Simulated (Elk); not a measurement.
# Does CrTe4Au carry moments in Elk?, part 2 of 2

Aim: find out whether CrTe4Au carries moments when they start parallel, and what they gain.

Elk 11.2.3 (patched build); PBE with U = 3.50 eV on Cr d; all-electron APW+lo, Dirac cores, scalar-relativistic bands.

So far. Step 2 (Start 1: ferro +): After 31 cycles the largest moment stands at 3.37 μB.

## 3. Start 2: no spin polarisation

This run holds no moments, which gives a state to set the others against.

The input, elk.in:

```
tasks
  0

xctype
  20

rgkmax
  7.0

nempty
  8

swidth
  0.001837

epsengy
  1e-05

maxscl
  100

lmaxi
  3

lmaxo
  10

lmaxapw
  10

sppath
  './'

avec
  10.59739357224 0.00000000000 0.00000000000
  0.00000000000 7.63759800446 0.00000000000
  -0.27377946615 0.00000000000 14.30840784579

atoms
  3
  'Cr.in'
  1
  0.0000000000 0.5000000000 0.5000000000   0.000000 0.000000 0.000000
  'Te.in'
  4
  0.7851446900 0.5000000000 0.1699953700   0.000000 0.000000 0.000000
  0.7026852700 0.0000000000 0.6160597400   0.000000 0.000000 0.000000
  0.2148553100 0.5000000000 0.8300046300   0.000000 0.000000 0.000000
  0.2973147300 0.0000000000 0.3839402600   0.000000 0.000000 0.000000
  'Au.in'
  1
  0.0000000000 0.0000000000 0.0000000000   0.000000 0.000000 0.000000

ngridk
  6 6 6

dft+u
  1 1
  1 2 0.128623 0.000000
```

Command:

```
$ OMP_NUM_THREADS=16 elk
```

Numbers of over 12 decimals in the logs are rounded to 6 here.

Output:

```text
Warning(init1): few empty states an atom for a second variation :    8.000000000
 they are its basis, with spin, DFT+U, afieldc (12 by default), in Hartree-Fock and RDMFT; 30 and more for pressures
Warning(gndstate): core states of species 2 leak from the muffin-tin :   0.1050065204E-02
Warning(gndstate): core states of species 3 leak from the muffin-tin :   0.2690833814E-03

--- INFO.OUT ---
┌─────────────────────────┐
│ Elk code version 11.2.3 │
└─────────────────────────┘

All units are atomic (Hartree, Bohr, etc.)

┌─────────────────────────────────────────────────┐
│ Ground-state run starting from atomic densities │
└─────────────────────────────────────────────────┘

Lattice vectors :
   10.59739357       0.000000000       0.000000000
   0.000000000       7.637598004       0.000000000
 -0.2737794661       0.000000000       14.30840785

Species : 1 (Cr)
 parameters loaded from : Cr.in
 name : chromium
 nuclear charge    :   -24.00000000
 electronic charge :    24.00000000
 atomic mass :    94783.09202
 muffin-tin radius :    2.400000000
 number of radial points in muffin-tin :    993
 inner part over the whole radius :   0.9857795597E-02
 number on inner part of muffin-tin    :    699
 approximate nuclear radius :   0.6987106690E-04
 number of mesh points to nuclear radius :    328
 atomic positions (lattice), magnetic fields (Cartesian) :
  1 :   0.00000000  0.00000000  0.00000000    0.00000000  0.00000000  0.00000000

Species : 2 (Te)
 parameters loaded from : Te.in
 name : tellurium
 nuclear charge    :   -52.00000000
 electronic charge :    52.00000000
 atomic mass :    232600.5708
 muffin-tin radius :    2.426190076
 number of radial points in muffin-tin :   1193
 inner part over the whole radius :   0.9922791185E-02
 number on inner part of muffin-tin    :    849
 approximate nuclear radius :   0.8944870508E-04
 number of mesh points to nuclear radius :    432
 atomic positions (lattice), magnetic fields (Cartesian) :
  1 :  -0.21485531  0.00000000 -0.33000463    0.00000000  0.00000000  0.00000000
  2 :  -0.29731473  0.50000000  0.11605974    0.00000000  0.00000000  0.00000000
  3 :   0.21485531  0.00000000  0.33000463    0.00000000  0.00000000  0.00000000
  4 :   0.29731473  0.50000000 -0.11605974    0.00000000  0.00000000  0.00000000

Species : 3 (Au)
 parameters loaded from : Au.in
 name : gold
 nuclear charge    :   -79.00000000
 electronic charge :    79.00000000
 atomic mass :    359048.0562
 muffin-tin radius :    2.612820082
 number of radial points in muffin-tin :   1393
 inner part over the whole radius :   0.9890888780E-02
 number on inner part of muffin-tin    :    998
 approximate nuclear radius :   0.1033733540E-03
 number of mesh points to nuclear radius :    526
 atomic positions (lattice), magnetic fields (Cartesian) :
  1 :   0.00000000  0.50000000  0.50000000    0.00000000  0.00000000  0.00000000

Total number of atoms per unit cell :    6
Total muffin-tin volume :    371.9116229
 ratio of muffin-tin to unit cell volume :   0.3211386523

Spin treatment :
 spin-unpolarised

Number of Bravais lattice symmetries :    4
Number of crystal symmetries         :    4
Crystal has inversion symmetry
Real symmetric eigensolver will be used

k-point grid :      6     6     6
k-point offset :    0.000000000       0.000000000       0.000000000
k-point set is reduced with full crystal symmetry group
Total number of k-points :       80

Muffin-tin radius times maximum |G+k| :    7.000000000
 using average radius
Maximum |G+k| for APW functions       :    2.853729954
Maximum (1/2)|G+k|²                   :    4.071887325
Maximum |G| for potential and density :    12.00000000
Constant for pseudocharge density :    8
 order of it for each species :   15  15  15
 order of it for pair densities of each species (exact exchange by exxq0 0: 19) :    9   9  11
Radial integration step length :    1

G-vector grid sizes :     42    30    56
Number of G-vectors :    33801

Maximum angular momentum used for
 APW functions            :   10
 outer part of muffin-tin :   10
 inner part of muffin-tin :    3

Number of empty states         :     48
Total number of valence states :    103
Total number of core states    :    202

Third-order local-orbitals added for an l without core states : T
Total number of local-orbitals :    121

Exchange-correlation functional :     20     0     0
 Perdew-Burke-Ernzerhof, Phys. Rev. Lett. 77, 3865 (1996)
 gradient requirement :    1
 generalised gradient approximation (GGA)

DFT+U calculation
 fully localised limit (FLL)
 see Phys. Rev. B 52, R5467 (1995)
 species : 1 (Cr), l = 2, U =   0.12862300, J =   0.00000000

Smearing type :    3
 Fermi-Dirac
Smearing width :   0.1837000000E-02
Effective electronic temperature (K) :    580.0787206

Mixing type :    3
 Broyden mixing, J. Phys. A: Math. Gen. 17, L317 (1984)

Kohn-Sham potential initialised from atomic data

┌──────────────────────────────┐
│ Self-consistent loop started │
└──────────────────────────────┘

┌─────────────────┐
│ Loop number : 1 │
└─────────────────┘

Energies :
 Fermi                       :     0.136087
 sum of occupied eigenvalues :     -28877.449415952
 electron kinetic            :      51686.441292032
 core electron kinetic       :      50048.623938522
 Coulomb                     :     -97856.001939912
 Coulomb potential           :     -79110.225886360
 nuclear-nuclear             :     -3959.4154704879
 electron-nuclear            :     -108754.24252031
 Hartree                     :      14857.656050882
 Madelung                    :     -58300.888996732
 xc potential                :     -1453.6648216248
 exchange                    :     -1100.2649033135
 correlation                 :     -17.196983669379
 DFT+U                       :     0.35631782735689E-01
 electron entropic           :    -0.11031294177920E-02
 total energy                :     -47286.988006209

Density of states at Fermi energy :    98.78600789
 (states/Hartree/unit cell)

Estimated indirect band gap :   0.5557554962E-03
 from k-point 56 to k-point 3
Estimated direct band gap   :   0.1687193911E-02
 at k-point 13

Charges :
 core                        :    202.0000000
 valence                     :    109.0000000
 interstitial                :    14.27681998
 muffin-tins (core leakage)
  species : 1 (Cr)
   atom 1                    :    20.84324345     ( -0.2234878629E-06)
  species : 2 (Te)
   atom 1                    :    49.60213006     (  0.1071223139E-02)
   atom 2                    :    49.58407085     (  0.1071534163E-02)
   atom 3                    :    49.60213006     (  0.1071223139E-02)
   atom 4                    :    49.58407085     (  0.1071534163E-02)
  species : 3 (Au)
   atom 1                    :    77.50753475     (  0.2954578795E-03)
 total in muffin-tins        :    296.7231800
 total calculated charge     :    310.9954197
 total charge                :    311.0000000
 error                       :   0.4580275149E-02

[... earlier loops left out ...]

┌──────────────────┐
│ Loop number : 53 │
└──────────────────┘

Energies :
 Fermi                       :     0.202459
 sum of occupied eigenvalues :     -28853.688886954
 electron kinetic            :      51702.189393459
 core electron kinetic       :      50047.048706361
 Coulomb                     :     -97869.622257762
 Coulomb potential           :     -79094.418197303
 nuclear-nuclear             :     -3959.4154704879
 electron-nuclear            :     -108797.72518375
 Hartree                     :      14887.518396481
 Madelung                    :     -58322.413159110
 xc potential                :     -1461.4600831098
 exchange                    :     -1101.7605189704
 correlation                 :     -17.199661343243
 DFT+U                       :     0.149827
 electron entropic           :    -0.12371273529221E-02
 total energy                :     -47286.244454568

Density of states at Fermi energy :    115.6696042
 (states/Hartree/unit cell)

Estimated indirect band gap :   0.3793325294E-03
 from k-point 2 to k-point 12
Estimated direct band gap   :   0.3163052685E-02
 at k-point 8

Charges :
 core                        :    202.0000000
 valence                     :    109.0000000
 interstitial                :    13.04965830
 muffin-tins (core leakage)
  species : 1 (Cr)
   atom 1                    :    22.55009220     ( -0.2234889802E-06)
  species : 2 (Te)
   atom 1                    :    49.39517058     (  0.1050065204E-02)
   atom 2                    :    49.38972546     (  0.1050003420E-02)
   atom 3                    :    49.39517058     (  0.1050065204E-02)
   atom 4                    :    49.38972546     (  0.1050003420E-02)
  species : 3 (Au)
   atom 1                    :    77.83045744     (  0.2690833814E-03)
 total in muffin-tins        :    297.9503417
 total calculated charge     :    310.9955312
 total charge                :    311.0000000
 error                       :   0.4468783679E-02

┌──────────────────────────────┐
│ Self-consistent loop stopped │
└──────────────────────────────┘

Warning : core states of species 2 leak from the muffin-tin :   0.1050065204E-02

Warning : core states of species 3 leak from the muffin-tin :   0.2690833814E-03

Wrote STATE.OUT
```

Elapsed: 14 min, on 16 threads of Arm Neoverse V2, shared host; peak memory 2.9 GiB; 2.7 h of CPU time.

Read from the output:

```
density of states at the Fermi level : 4.251 states/eV/cell
final state                          : non-magnetic (no spin polarisation)
```

It lies 2565 meV a seeded atom over the first start.

## 4. The states side by side

These are free energies at a smearing of 0.05 eV, so its entropy term is in the differences. They are divided by the number of seeded atoms, so that cells of unlike size compare.

Orders:

```csv
start,final state,typed order kept,energy over the lowest (meV a seeded atom),largest sphere moment (μB),net moment (μB a primitive cell),DOS at the Fermi level (states/eV a primitive cell),mesh matched,CPU time (s)
ferro +,ferromagnetic,yes,0,3.37,3.048,0.9631,yes,20982
no spin polarisation,non-magnetic,-,2565,0,0,4.251,yes,9764
```

## 5. Outcome

- lower run: with moments
- largest site moment: 3.37 μB
- run without spin seeds, over the lowest: 2565 meV a seeded atom

What this shows: The crystal holds moments, up to 3.37 μB, and gains 2565 meV a seeded atom by them. Under a U a spinless open shell is left with part-filled orbitals, which the U penalises, so its energy is no clean measure of what the moments gain. No antiferromagnetic order was tried, so the session says nothing on how the moments order.

[Logs and program files are shortened in this print: banners, set-up blocks, solver, clock and traceback lines can be left out without a mark of their own.]

[Logs are printed without paths, hosts, clocks, repeated set-up lines and the standing remarks that a program may print on its own settings, such as how far it seeks lower states.]

[Hosts, paths, dates, database ids (printed as entryN), source tags and the programs' standing remarks are cut or masked in the printed files.]

[Where a cell is said to come from a database of computed structures, the database is the Materials Project.]
